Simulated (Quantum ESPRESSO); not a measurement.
## NaNiO2: energy over the lowest, ferro + against volume, fitted and tested on a withheld row

System: NaNiO2, 1 Na, 1 Ni and 2 O in the cell, space group C2/m. From the study “NaNiO2: orders under volume”.

Method: PBE; plane waves with GBRV 1.5 PBE potentials (Quantum ESPRESSO 7.5). Settings shared by all rows: cutoff 544.23 eV, 8×8×4 k-mesh, fermi-dirac occupations, smearing width 0.1 eV. Only a parallel start was run beside the spinless one, so opposed or spiral orders, which may lie lower, are not probed. No Hubbard term acts here. In such compounds local and semilocal functionals without one often delocalise the d electrons, and can shrink or lose moments and miss the size, sign and order of the couplings.

Results; the value marked ? is withheld:

```csv
volume (factor),"energy over the lowest, ferro + (meV an atom)"
0.94,21.13
0.97,5.64
1,0.00
1.03,?
1.06,12.33
1.1,34.23
```

What energy over the lowest, ferro + should the row at volume = 1.03 factor hold? Fit a suitable law to the other rows.

**Law.** Energy against volume follows the Birch–Murnaghan form, which is a polynomial in the Eulerian strain: second order (which fixes B′ at 4), a parabola in t = (V/1.03)^(−2/3) − 1. In symbols, E = c0 + c1 t + c2 t², with energy over the lowest, ferro + in meV an atom.

**Fit.** Least squares on 5 rows gives c0 = 2.5532, c1 = -320.96 and c2 = 9788.06.

```csv
volume (factor),t,computed,fit,computed − fit
0.94,0.062852,21.13,21.047,0.083
0.97,0.040823,5.64,5.763,-0.123
1,0.019901,0.00,0.042,-0.042
1.06,-0.018958,12.33,12.156,0.174
1.1,-0.042887,34.23,34.322,-0.092
```

The slope vanishes at t = 0.0164, so the minimum lies at V = 1.03 × (1 + t)^(−3/2) = 1.005. That is the minimum of this magnetic state alone.

Shape and fractional positions are held, so this modulus can lie above that of a cell free to relax.

**Prediction.** At volume = 1.03 factor, t = 0, so the law predicts 2.553 meV an atom. The computed value is 2.65 meV an atom, 0.097 above the prediction. The row lies between fitted rows, so this is an interpolation. The miss is about equal to the rms residual of the fit, 0.112.

Wall times in the study that this comes from, which may hold more runs than are used here (Quantum ESPRESSO's pw.x, SCF, NaNiO2, 4 atoms, k-mesh 8×8×4, cutoff 544.2 eV), all on 4 MPI ranks of Arm Neoverse V1, shared host:

| level | runs | wall time |
| --- | --- | --- |
| PBE, spin-polarised | 6 | 32 to 38 s each |
| PBE | 6 | 15 to 17 s each |

[Logs and program files are shortened in this print: banners, set-up blocks, solver, clock and traceback lines can be left out without a mark of their own.]

[Logs are printed without paths, hosts, clocks, repeated set-up lines and the standing remarks that a program may print on its own settings, such as how far it seeks lower states.]

[Hosts, paths, dates, database ids (printed as entryN), source tags and the programs' standing remarks are cut or masked in the printed files.]

[Where a cell is said to come from a database of computed structures, the database is the Materials Project.]
